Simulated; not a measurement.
# Charge state 0 of Mg_Al in AlP (F-43m)

Wanted: the geometry of Mg_Al at charge 0 in AlP (F-43m), and the states that it brings. We take a cell of 64 host atoms with 1 Al taken out and 1 Mg put in.

Calculated with an electronic-structure code; plane-wave PAW DFT, LDA; relaxation and single points of a defect supercell.

**1. The starting structure**

The cell holds 64 atoms: 31 Al, 32 P and 1 Mg. Its edges and angles: a = 10.868 Å, b = 10.868 Å, c = 10.868 Å, α = 90.0°, β = 90.0°, γ = 90.0°. It derives from AlP (space group F-43m). Nearest the centre at fractional (0.500, 0.500, 0.500): Mg57 at 0.00 Å, P8 at 2.35 Å, P46 at 2.35 Å, P31 at 2.35 Å, P53 at 2.35 Å, Al58 at 3.84 Å, Al60 at 3.84 Å, Al59 at 3.84 Å.

As a file:

```xyz
64
Lattice="10.8676 0.0000 0.0000 0.0000 0.0000 -10.8676 0.0000 10.8676 0.0000" Properties=species:S:1:pos:R:3 pbc="T T T"
Al    0.0000    0.0000    0.0000
Al    0.0000    2.7169   -2.7169
Al    2.7169    2.7169    0.0000
Al    2.7169    0.0000   -2.7169
P     1.3585    4.0754   -1.3585
P     1.3585    1.3585   -4.0754
P     4.0754    1.3585   -1.3585
P     4.0754    4.0754   -4.0754
Al    0.0000    5.4338    0.0000
Al    0.0000    8.1507   -2.7169
Al    2.7169    8.1507    0.0000
Al    2.7169    5.4338   -2.7169
P     1.3585    9.5092   -1.3585
P     1.3585    6.7923   -4.0754
P     4.0754    6.7923   -1.3585
P     4.0754    9.5092   -4.0754
Al    0.0000    0.0000   -5.4338
Al    0.0000    2.7169   -8.1507
Al    2.7169    2.7169   -5.4338
Al    2.7169    0.0000   -8.1507
P     1.3585    4.0754   -6.7923
P     1.3585    1.3585   -9.5092
P     4.0754    1.3585   -6.7923
P     4.0754    4.0754   -9.5092
Al    0.0000    5.4338   -5.4338
Al    0.0000    8.1507   -8.1507
Al    2.7169    8.1507   -5.4338
Al    2.7169    5.4338   -8.1507
P     1.3585    9.5092   -6.7923
P     1.3585    6.7923   -9.5092
P     4.0754    6.7923   -6.7923
P     4.0754    9.5092   -9.5092
Al    5.4338    0.0000    0.0000
Al    5.4338    2.7169   -2.7169
Al    8.1507    2.7169    0.0000
Al    8.1507    0.0000   -2.7169
P     6.7923    4.0754   -1.3585
P     6.7923    1.3585   -4.0754
P     9.5092    1.3585   -1.3585
P     9.5092    4.0754   -4.0754
Al    5.4338    5.4338    0.0000
Al    5.4338    8.1507   -2.7169
Al    8.1507    8.1507    0.0000
Al    8.1507    5.4338   -2.7169
P     6.7923    9.5092   -1.3585
P     6.7923    6.7923   -4.0754
P     9.5092    6.7923   -1.3585
P     9.5092    9.5092   -4.0754
Al    5.4338    0.0000   -5.4338
Al    5.4338    2.7169   -8.1507
Al    8.1507    2.7169   -5.4338
Al    8.1507    0.0000   -8.1507
P     6.7923    4.0754   -6.7923
P     6.7923    1.3585   -9.5092
P     9.5092    1.3585   -6.7923
P     9.5092    4.0754   -9.5092
Mg    5.4338    5.4338   -5.4338
Al    5.4338    8.1507   -8.1507
Al    8.1507    8.1507   -5.4338
Al    8.1507    5.4338   -8.1507
P     6.7923    9.5092   -6.7923
P     6.7923    6.7923   -9.5092
P     9.5092    6.7923   -6.7923
P     9.5092    9.5092   -9.5092
```

Screening for the image-charge correction: ε∞ = 8.31, ε0 = 10.54, computed on the host (DFPT, PBEsol, on the r2SCAN cell), and a cell off the functional's own equilibrium shifts the ionic part.

The cell's shortest repeat is 10.9 Å.

The run is spin-polarised, with the moment locked to 1 μB.

**2. Relaxation, LDA**

Random displacements of about 0.05 Å break the site symmetry at the start, so that the relaxation can reach a distorted minimum if there is one. Forces are taken at the zone centre alone. The electron count is odd, so at least one spin is unpaired; this run locks the moment at 1 μB.

Input file q0_M1.relax_smeared/input.yaml:

```yaml
crystal:
  lattice:
    - [5.43381788, 0.0, 0.0]
    - [0.0, 0.0, -5.43381788]
    - [0.0, 5.43381788, 0.0]
  atoms:
    - { symbol: Al, position: [0.0, 0.0, 0.0] }
    - { symbol: Al, position: [0.0, 0.5, 0.5] }
    - { symbol: Al, position: [0.5, 0.0, 0.5] }
    - { symbol: Al, position: [0.5, 0.5, 0.0] }
    - { symbol: P, position: [0.25, 0.25, 0.75] }
    - { symbol: P, position: [0.25, 0.75, 0.25] }
    - { symbol: P, position: [0.75, 0.25, 0.25] }
    - { symbol: P, position: [0.75, 0.75, 0.75] }
  supercell: [2, 2, 2]
  defects: [{ substitution: { at: 56, symbol: Mg } }]
basis:
  ecutwfc: 420
  xc_grid: 2
hamiltonian:
  xc: lda
kpoints:
  mp_grid: { grid: [1, 1, 1] }
magnetization:
  spin_polarized: true
  initial_magnetization: 1
  spin_locking: { lock_magnetization: hard }
scf:
  occupations: { method: fermi_dirac, width: 0.01 }
  max_iter: 80
output:
  forces: true
  charged_corrections: { epsilon: 8.31, static_epsilon: 10.54 }
relax:
  f_tol: 0.01
  max_steps: 80
  random_displacement: { amplitude: 0.05, seed: 799 }
checkpoint:
  write: "../q0_M1.relax_smeared.run"
  compress: false
  write_wavefunctions: true
  write_every: 100000
```

Command:

```bash
> dft run input.yaml --threads 4 --pin off --max-ram 9420MiB --backend cpu --events-out ev --progress --plain --runs-dir out
```

Numbers of over 12 decimals in the logs are rounded to 6 here.

The log of the run:

```text
[... repeated set-up lines and file paths are left out, and long positions are rounded to six places ...]
Engine: dft, aarch64-unknown-linux-gnu
Pseudopotentials: kind: paw
Pseudopotential: Al, paw, valence charge 3, recommended cutoff 420 eV (normal), Al.paw
Pseudopotential: P, paw, valence charge 5, recommended cutoff 420 eV (normal), P.paw
Pseudopotential: Mg, paw, valence charge 10, recommended cutoff 420 eV (normal), Mg.paw
Functional definition: SPW92
  exchange = slater_x
  correlation = pw_c
Crystal: 64 atoms, lattice volume = 1283.528 Å³
Basis set: ecut = 420 eV, 25173 PW (Γ), exchange–correlation on 150×150×150 points (8 copies of the dense FFT grid, shifted against one another)
Bands: 196, of which v1, the nominal top of the filled ones, is band 132 counted from 1 (131 counted from 0)
Symmetry: 1 space group operations
k-points: 1
Non-local potential: Al, projectors of the file, l = 0: 2, l = 1: 2, l = 2: 1
Non-local potential: P, projectors of the file, l = 0: 2, l = 1: 2, l = 2: 2
Non-local potential: Mg, projectors of the file, l = 0: 3, l = 1: 2, l = 2: 1
PAW form: soft (Blöchl's): semilocal exchange-correlation on the pseudo side does not see the compensation charge
PAW frozen core: Al, regenerated for the run's functional, and the local potential with it (the file was generated under x = pbe(κ = 0.804, μ = 0.219515), c = pbe(β = 0.066725))
PAW frozen core: P, regenerated for the run's functional, and the local potential with it (the file was generated under x = pbe(κ = 0.804, μ = 0.219515), c = pbe(β = 0.066725))
PAW frozen core: Mg, regenerated for the run's functional, and the local potential with it (the file was generated under x = pbe(κ = 0.804, μ = 0.219515), c = pbe(β = 0.066725))
PAW one-centre angular grid: Al, 110 points (default); XC on 64 Gauss nodes
PAW one-centre angular grid: P, 110 points (default); XC on 64 Gauss nodes
PAW one-centre angular grid: Mg, 110 points (default); XC on 64 Gauss nodes
Initial density: superposition of atomic densities (chi_scale 0.1, normalization cell, long waves kept (reshape's long-wave potential 0.15 eV rms))
Starting moments: Σ|m| = 1 μB on 64 of 64 sites
Initial wavefunctions: pseudopotential atomic-orbital guess
Functional: x = slater, c = lda
SCF iter   1: F=—  HF=-41080.517526 eV  |F-HF|=—  |Δ(HF+E_count)|=         —  Δρ=2.49e-2 (↑2.49e-2 ↓2.44e-2)  dr2=4.86e1  dr2_m=4.45e-3  M=1.000 μB ∫|m|=1.001 μB  β_m=0.30  ethr=3.10e-3  ⟨swp⟩=8.0  Hψ=2156  notcnv=0  defer=86
preconditioner: auto → Resta (q_TF=auto, 2.095 Å⁻¹)  ε∞=4.5  [insulator: Δε(μ)=0.034 eV  Ē_g=8.873 eV  σ=0.010 eV  W_gap=0.69  n_scr=202 (ndim 8)  ℏωp=16.6 eV  f_vac=0.000  D(μ)=28.83/eV (n_scr^D=178)  ε∞_Penn≈4.5]
spin=Collinear: Resta preconditioning applied to the charge; magnetization (m = ρ↑ − ρ↓) channel mixes plain (no charge-response kernel on spin).
SCF iter   2: F=—  HF=-41070.983500 eV  |F-HF|=—  |Δ(HF+E_count)|=    9.53e0  Δρ=1.73e-2 (↑1.73e-2 ↓1.69e-2)  dr2=2.12e1  dr2_m=2.90e-3  M=1.000 μB ∫|m|=1.004 μB  β_m=0.59  ethr=3.10e-3  ⟨swp⟩=2.0  Hψ=656  notcnv=0  defer=116
SCF iter   3: F=—  HF=-41064.075470 eV  |F-HF|=—  |Δ(HF+E_count)|=    6.91e0  Δρ=3.12e-3 (↑3.00e-3 ↓3.12e-3)  dr2=4.58e-1  dr2_m=2.59e-3  M=1.000 μB ∫|m|=1.031 μB  β_m=0.75  ethr=3.10e-3  ⟨swp⟩=3.0  Hψ=556  notcnv=0  defer=116
SCF iter   4: F=—  HF=-41063.985215 eV  |F-HF|=—  |Δ(HF+E_count)|=   9.03e-2  Δρ=8.56e-4 (↑4.69e-4 ↓8.56e-4)  dr2=4.29e-2  dr2_m=1.28e-3  M=1.000 μB ∫|m|=1.030 μB  β_m=0.80  ethr=1.74e-4  ⟨swp⟩=2.0  Hψ=609  notcnv=0  defer=116
SCF iter   5: F=—  HF=-41063.987240 eV  |F-HF|=—  |Δ(HF+E_count)|=   2.02e-3  Δρ=6.04e-4 (↑2.34e-4 ↓6.04e-4)  dr2=2.03e-2  dr2_m=7.69e-4  M=1.000 μB ∫|m|=1.039 μB  β_m=0.71  ethr=1.63e-5  ⟨swp⟩=2.5  Hψ=504  notcnv=0  defer=116
SCF iter   6: F=—  HF=-41063.985668 eV  |F-HF|=—  |Δ(HF+E_count)|=   1.57e-3  Δρ=1.29e-4 (↑1.06e-4 ↓1.29e-4)  dr2=7.97e-4  dr2_m=1.46e-5  M=1.000 μB ∫|m|=1.035 μB  β_m=0.82  ethr=7.72e-6  ⟨swp⟩=2.0  Hψ=482  notcnv=0  defer=116
SCF iter   7: F=—  HF=-41063.985241 eV  |F-HF|=—  |Δ(HF+E_count)|=   4.26e-4  Δρ=5.86e-5 (↑3.08e-5 ↓5.86e-5)  dr2=2.39e-4  dr2_m=6.56e-6  M=1.000 μB ∫|m|=1.036 μB  β_m=0.78  ethr=3.03e-7  ⟨swp⟩=2.0  Hψ=516  notcnv=0  defer=116
SCF iter   8: F=—  HF=-41063.985233 eV  |F-HF|=—  |Δ(HF+E_count)|=   8.97e-6  Δρ=1.41e-5 (↑6.70e-6 ↓1.41e-5)  dr2=1.37e-5  dr2_m=4.10e-7  M=1.000 μB ∫|m|=1.035 μB  β_m=0.77  ethr=9.09e-8  ⟨swp⟩=2.0  Hψ=376  notcnv=0  defer=116
SCF iter   9: F=—  HF=-41063.985232 eV  |F-HF|=—  |Δ(HF+E_count)|=   2.47e-7  Δρ=3.31e-6 (↑2.55e-6 ↓3.31e-6)  dr2=6.01e-7  dr2_m=1.63e-8  M=1.000 μB ∫|m|=1.035 μB  β_m=0.82  ethr=9.51e-10  ⟨swp⟩=5.0  Hψ=1114  notcnv=0
SCF iter  10: F=-41063.985232 eV  HF=-41063.985232 eV  |F-HF|=3.52e-8  |Δ(HF+E_count)|=   2.43e-8  Δρ=8.29e-7 (↑7.04e-7 ↓8.29e-7)  dr2=7.03e-8  dr2_m=5.36e-10  M=1.000 μB ∫|m|=1.035 μB  ethr=2.29e-10  ⟨swp⟩=3.0  Hψ=803  notcnv=0
SCF 1 converged in 10 iterations: F = -41063.985232 eV  dr2 = 7.03e-8
  greatest PAW one-centre occupation: 1.001 electrons in one spin orbital (limit 2), on the Mg atom at site 56 (counted from 0), in its partial waves of l = 1
relax step   1: F+E_penalty+E_count = -41063.98523226 eV  Δ(F+E_penalty+E_count) = +0.000e0 eV  max|allowed force component| = 1.646e0 eV/Å  Δτ_max = 0.0000 Å  (10 SCF iters, dr2 threshold 2.50e-6 eV, accepted)
[... the SCF cycles and remarks between the steps are left out from here to the last step ...]
relax step   2: F+E_penalty+E_count = -41065.14888424 eV  Δ(F+E_penalty+E_count) = -1.164e0 eV  max|allowed force component| = 4.940e-1 eV/Å  Δτ_max = 0.1037 Å  (6 SCF iters, dr2 threshold 1.00e-4 eV, accepted)
relax step   3: F+E_penalty+E_count = -41065.30766377 eV  Δ(F+E_penalty+E_count) = -1.588e-1 eV  max|allowed force component| = 6.985e-2 eV/Å  Δτ_max = 0.0604 Å  (7 SCF iters, dr2 threshold 1.53e-5 eV, accepted)
relax step   4: F+E_penalty+E_count = -41065.30680697 eV  Δ(F+E_penalty+E_count) = +8.568e-4 eV  max|allowed force component| = 8.407e-2 eV/Å  Δτ_max = 0.0429 Å  (8 SCF iters, dr2 threshold 3.05e-7 eV, rejected (line search))
relax step   5: F+E_penalty+E_count = -41065.31152918 eV  Δ(F+E_penalty+E_count) = -3.865e-3 eV  max|allowed force component| = 1.106e-2 eV/Å  Δτ_max = 0.0122 Å  (8 SCF iters, accepted)
SCF iter   1: F=—  HF=-41065.312743 eV  |F-HF|=—  |Δ(HF+E_count)|=         —  Δρ=3.02e-4 (↑9.70e-5 ↓3.02e-4)  dr2=2.48e-3  dr2_m=2.42e-4  M=1.000 μB ∫|m|=1.020 μB  β_m=0.30  ethr=5.70e-6  ⟨swp⟩=5.5  Hψ=1092  notcnv=0  defer=116
SCF iter   2: F=—  HF=-41065.312496 eV  |F-HF|=—  |Δ(HF+E_count)|=   2.48e-4  Δρ=1.47e-4 (↑7.09e-5 ↓1.47e-4)  dr2=5.39e-4  dr2_m=5.56e-5  M=1.000 μB ∫|m|=1.020 μB  β_m=0.43  ethr=9.43e-7  ⟨swp⟩=2.0  Hψ=457  notcnv=0  defer=116
SCF iter   3: F=—  HF=-41065.312418 eV  |F-HF|=—  |Δ(HF+E_count)|=   7.76e-5  Δρ=4.37e-5 (↑3.24e-5 ↓4.37e-5)  dr2=5.39e-5  dr2_m=4.44e-6  M=1.000 μB ∫|m|=1.020 μB  β_m=0.62  ethr=2.05e-7  ⟨swp⟩=2.0  Hψ=455  notcnv=0  defer=116
SCF iter   4: F=—  HF=-41065.311810 eV  |F-HF|=—  |Δ(HF+E_count)|=   6.08e-4  Δρ=5.90e-6 (↑5.38e-6 ↓5.90e-6)  dr2=1.33e-6  dr2_m=9.72e-8  M=1.000 μB ∫|m|=1.020 μB  β_m=0.77  ethr=2.05e-8  ⟨swp⟩=3.0  Hψ=518  notcnv=0  defer=116
SCF iter   5: F=—  HF=-41065.311810 eV  |F-HF|=—  |Δ(HF+E_count)|=   2.03e-8  Δρ=1.73e-6 (↑1.04e-6 ↓1.73e-6)  dr2=1.80e-7  dr2_m=7.45e-9  M=1.000 μB ∫|m|=1.020 μB  β_m=0.76  ethr=5.06e-10  ⟨swp⟩=3.0  Hψ=553  notcnv=0  defer=116
SCF iter   6: F=-41065.311810 eV  HF=-41065.311810 eV  |F-HF|=1.58e-8  |Δ(HF+E_count)|=   1.74e-8  Δρ=7.34e-7 (↑4.13e-7 ↓7.34e-7)  dr2=2.72e-8  dr2_m=1.08e-9  M=1.000 μB ∫|m|=1.020 μB  ethr=3.80e-11  ⟨swp⟩=4.5  Hψ=1076  notcnv=0
SCF 6 converged in 6 iterations: F = -41065.311810 eV  dr2 = 2.72e-8
relax step   6: F+E_penalty+E_count = -41065.31180982 eV  Δ(F+E_penalty+E_count) = -2.806e-4 eV  max|allowed force component| = 4.865e-3 eV/Å  Δτ_max = 0.0089 Å  (6 SCF iters, accepted)
NSCF: frozen V_eff on 1 k-points
the band table was solved once a step of the walk had ended and its energy, with any forces and stress, was formed, with the checks that follow a solve (2361 applications of the Hamiltonian). They found nothing against the state; [...]
SCF converged after 6 iterations
Stability checked in part: among states of this total moment the steps that led to this state did not find it unstable. No probe was made; neither looks for a lower state of another moment (fixed_total_moment; see scf.lower_state_search)
Magnetization: 1.0000 μB (132.0000 up, 131.0000 down)
Absolute magnetization: 1.0201 μB (∫|ρ↑−ρ↓|, with the PAW one-centre terms)
Spin contamination: 0.0001 ħ² per cell (⟨S²⟩ above its minimum at these occupations)
Per-site moments (μB) at R_I (Å): [(0.00135413, 0.970615), (0.0012234, 0.969732), (0.00122302, 0.969782), [... 61 left out ...]
Free energy (F): -41065.311810 eV
Harris-Foulkes:  -41065.311810 eV  (|F-HF|=1.58e-8)
Internal energy: -41065.292746 eV  (E = F + TS)
E sigma→0 (E₀):  -41065.302278 eV
Entropy (-TS):   -0.019064 eV (-0.298 meV/atom)
Fermi energy:    5.128410 (↑ 5.770544, ↓ 5.128410) eV
--- Per-component energies (eV) ---
  E_band       = -208.622502
  E_kinetic    = 3093.963561
  E_local      = -4714.168833  (includes V_loc(G=0)·N_el)
  E_nonlocal   = 1580.714982
  E_hartree    = 1584.606084
  E_xc         = -3222.732768
  E_vxc        = -2914.677971  (∫ρ·V_xc dr)
  E_paw        = -31303.080745  (= ΣΔE_a)
  E_vpaw       = -423.666815  (= ΣTr[D̂ρ^β])
  E_aug_tail   = -0.000018  (compensation charges beyond the density's cutoff)
  E_ewald      = -8090.227948
  E_core_change = 5.632940  (= ΣΔE_core)
  E_smearing   = -0.019064  (= −TS)
  E_closure    = -0.000000  (closes the sum)
  Σ components = -41065.311810   (vs F -41065.311810, Δ=0.00e0)
--- Forces (eV/Å), atoms counted from 1 ---
  atom   1  Al    -0.00021378    -0.00070817     0.00136053
  atom   2  Al     0.00259625    -0.00115666     0.00103789
  [... 5 atoms left out ...]
  atom   8  P      0.00196509     0.00206089    -0.00190469
  [... 3 atoms left out ...]
  atom  12  Al     0.00088891    -0.00394452     0.00034895
  [... 6 atoms left out ...]
  atom  19  Al     0.00047614     0.00035915     0.00352384
  [... 7 atoms left out ...]
  atom  27  Al     0.00189277    -0.00126490    -0.00239393
  [... 3 atoms left out ...]
  atom  31  P      0.00203461    -0.00050977     0.00044782
  [... 10 atoms left out ...]
  atom  42  Al     0.00094631    -0.00170309    -0.00022296
  [... 1 atom left out ...]
  atom  44  Al    -0.00055182     0.00197748    -0.00078790
  [... 1 atom left out ...]
  atom  46  P     -0.00016562    -0.00038256    -0.00096462
  [... 6 atoms left out ...]
  atom  53  P     -0.00016650     0.00118944     0.00248323
  [... 3 atoms left out ...]
  atom  57  Mg     0.00048593    -0.00034112    -0.00215910
  [... 7 atoms left out ...]
  max |Σ_I F_I| component: 5.14e-5 eV/Å
--- Band table (eV) ---
  k-point 0 ↑: bands = ["-68.4940", "-35.9246", "-35.9240", "-35.9239", [... 188 left out ...] "10.9735", "10.9735", "10.9745", "10.9947"]
  k-point 0 ↓: bands = ["-68.4908", "-35.9204", "-35.9200", "-35.9199", [... 188 left out ...] "10.9849", "10.9849", "10.9856", "11.0033"]
--- Relaxed structure (6 steps of the walk, 5 accepted, 0 SCFs on fresh bases) ---
  F+E_penalty+E_count = -41065.31180982 eV   max|allowed force component| = 4.865e-3 eV/Å
  atoms:
    - { symbol: Al, position: [-9.41053407893696e-5, 0.000446, -7.684864444967315e-6] }
    - { symbol: Al, position: [-0.000341, 0.250650, 0.250214] }
    [... 5 atoms left out ...]
    - { symbol: P, position: [0.368597, 0.369162, 0.368684] }
    [... 3 atoms left out ...]
    - { symbol: Al, position: [0.249090, 0.249672, 0.498806] }
    [... 6 atoms left out ...]
    - { symbol: Al, position: [0.249092, 0.499264, 0.249186] }
    [... 7 atoms left out ...]
    - { symbol: Al, position: [0.249121, 0.501719, 0.750779] }
    [... 3 atoms left out ...]
    - { symbol: P, position: [0.368734, 0.631491, 0.631061] }
    [... 10 atoms left out ...]
    - { symbol: Al, position: [0.501191, 0.249706, 0.750800] }
    [... 1 atom left out ...]
    - { symbol: Al, position: [0.750661, 0.249697, 0.501308] }
    [... 1 atom left out ...]
    - { symbol: P, position: [0.630933, 0.369311, 0.631056] }
    [... 6 atoms left out ...]
    - { symbol: P, position: [0.630923, 0.631495, 0.368847] }
    [... 3 atoms left out ...]
    - { symbol: Mg, position: [0.499799, 0.500345, 0.499944] }
    [... 7 atoms left out ...]
```

Run time: 55 s. Hardware: 4 threads of Arm Neoverse V2, shared host; peak memory 1.6 GiB; 3.6 min of CPU time.

Relaxation path:

```
step  energy less that of the first step (eV)  largest force component (eV/Å)
   1                                   0.0000                          1.6465
   2                                  -1.1637                          0.4940
   3                                  -1.3224                          0.0698
   4                                  -1.3216                          0.0841
   5                                  -1.3263                          0.0111
   6                                  -1.3266                          0.0049
```

Relaxation step 4 was tried and not accepted.

The atoms that moved most (Å, from the sites as typed, ahead of the random displacement, the mean shift of all atoms taken out):

```
atom      dx      dy      dz  length
  P8  -0.068  -0.068   0.068   0.118
 P31  -0.067   0.066  -0.066   0.115
 P46   0.066   0.066   0.067   0.115
 P53   0.066  -0.067  -0.066   0.114
Al42   0.014   0.009   0.008   0.019
Al44   0.009   0.014   0.008   0.019
Al50   0.014  -0.008  -0.009   0.018
Al28  -0.008   0.014  -0.008   0.018
```

The largest force component ends at 0.0049 eV/Å, within the tolerance of 0.01 eV/Å. The energy fell by 1.33 eV, counted from the randomly displaced start.

Neighbours of Mg57 at the end:

| atom | distance (Å) |
| --- | --- |
| P46 | 2.468 |
| P31 | 2.468 |
| P53 | 2.468 |
| P8 | 2.470 |
| Al12 | 3.853 |
| Al34 | 3.853 |
| Al19 | 3.854 |
| Al42 | 3.854 |
| Al44 | 3.854 |
| Al27 | 3.854 |
| Al28 | 3.854 |
| Al51 | 3.854 |
| Al59 | 3.854 |
| Al50 | 3.855 |
| Al58 | 3.855 |
| Al60 | 3.855 |

[end of part 1 of 3]

[Logs are printed without paths, hosts, clocks, repeated set-up lines and the standing remarks that a program may print on its own settings, such as how far it seeks lower states.]

[Hosts, paths, dates, database ids (printed as entryN), source tags and the programs' standing remarks are cut or masked in the printed files.]

[A defect's name tells the site on which it was built; relaxed atoms can leave that site.]

[For some hosts the program warned that the k-mesh of the response run may be too coarse for force constants and the static dielectric constant; such warnings are not shown here.]
